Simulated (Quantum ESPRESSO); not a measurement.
# KF (Carobbiite): electronic free energy of the static lattice less the lowest against volume, fitted and tested on a withheld row

System: KF (Carobbiite), 1 K and 1 F in the cell, space group Fm-3m. From the study “KF (Carobbiite): the LO frequency by hand”.

Method: DFT LDA, scalar-relativistic, plane waves, PseudoDojo norm-conserving pseudopotentials (Quantum ESPRESSO 7.5). Settings shared by all rows: cutoff 92 Ry, 8×8×8 k-mesh, fixed occupations, SCF threshold 1.00e-12 Ry.

Each row is one run; the cell is scaled evenly and the fractional positions agree within 0.0002.

Computed values, one withheld (times on 4 MPI ranks of Arm Neoverse V1, shared host):

| volume (Å³/atom) | electronic free energy of the static lattice less the lowest (meV/atom) | time |
| --- | --- | --- |
| 16.127 | 9.583 | 7.9 s |
| 16.641 | ? | 7.4 s |
| 17.156 | 0.000 | 7.7 s |
| 17.671 | 1.993 | 8 s |
| 18.186 | 7.528 | 7.6 s |

What electronic free energy of the static lattice less the lowest should the row at volume = 16.641 Å³/atom hold? Fit a suitable law to the other rows.

**Law.** Energy against volume follows the Birch–Murnaghan form, which is a polynomial in the Eulerian strain: second order (which fixes B′ at 4), a parabola in t = (V/17.156)^(−2/3) − 1. In symbols, E = c0 + c1 t + c2 t², with electronic free energy of the static lattice less the lowest in meV/atom.

**Fit.** Least squares on 4 rows gives c0 = 0.026371, c1 = 4.38011 and c2 = 5286.27.

| volume (Å³/atom) | t | computed | fit | computed − fit |
| --- | --- | --- | --- | --- |
| 16.127 | 0.042097 | 9.583 | 9.5790 | 0.0040 |
| 17.156 | 0 | 0.000 | 0.0264 | -0.0264 |
| 17.671 | -0.019525 | 1.993 | 1.9561 | 0.0369 |
| 18.186 | -0.038124 | 7.528 | 7.5425 | -0.0145 |

The slope vanishes at t = -4.14e-4, so the minimum lies at V = 17.156 × (1 + t)^(−3/2) = 17.17 Å³/atom. There B = V d²E/dV² = (4/9)(1 + t)² (d²E/dt²) / V = 43.8 GPa.

**Prediction.** At volume = 16.641 Å³/atom, t = 0.020527, so the law predicts 2.3436 meV/atom. The computed value is 2.250 meV/atom, 0.0936 below the prediction. The row lies between fitted rows, so this is an interpolation.

[Hosts, paths, dates, database ids (printed as entryN), source tags and the programs' standing remarks are cut or masked in the printed files.]
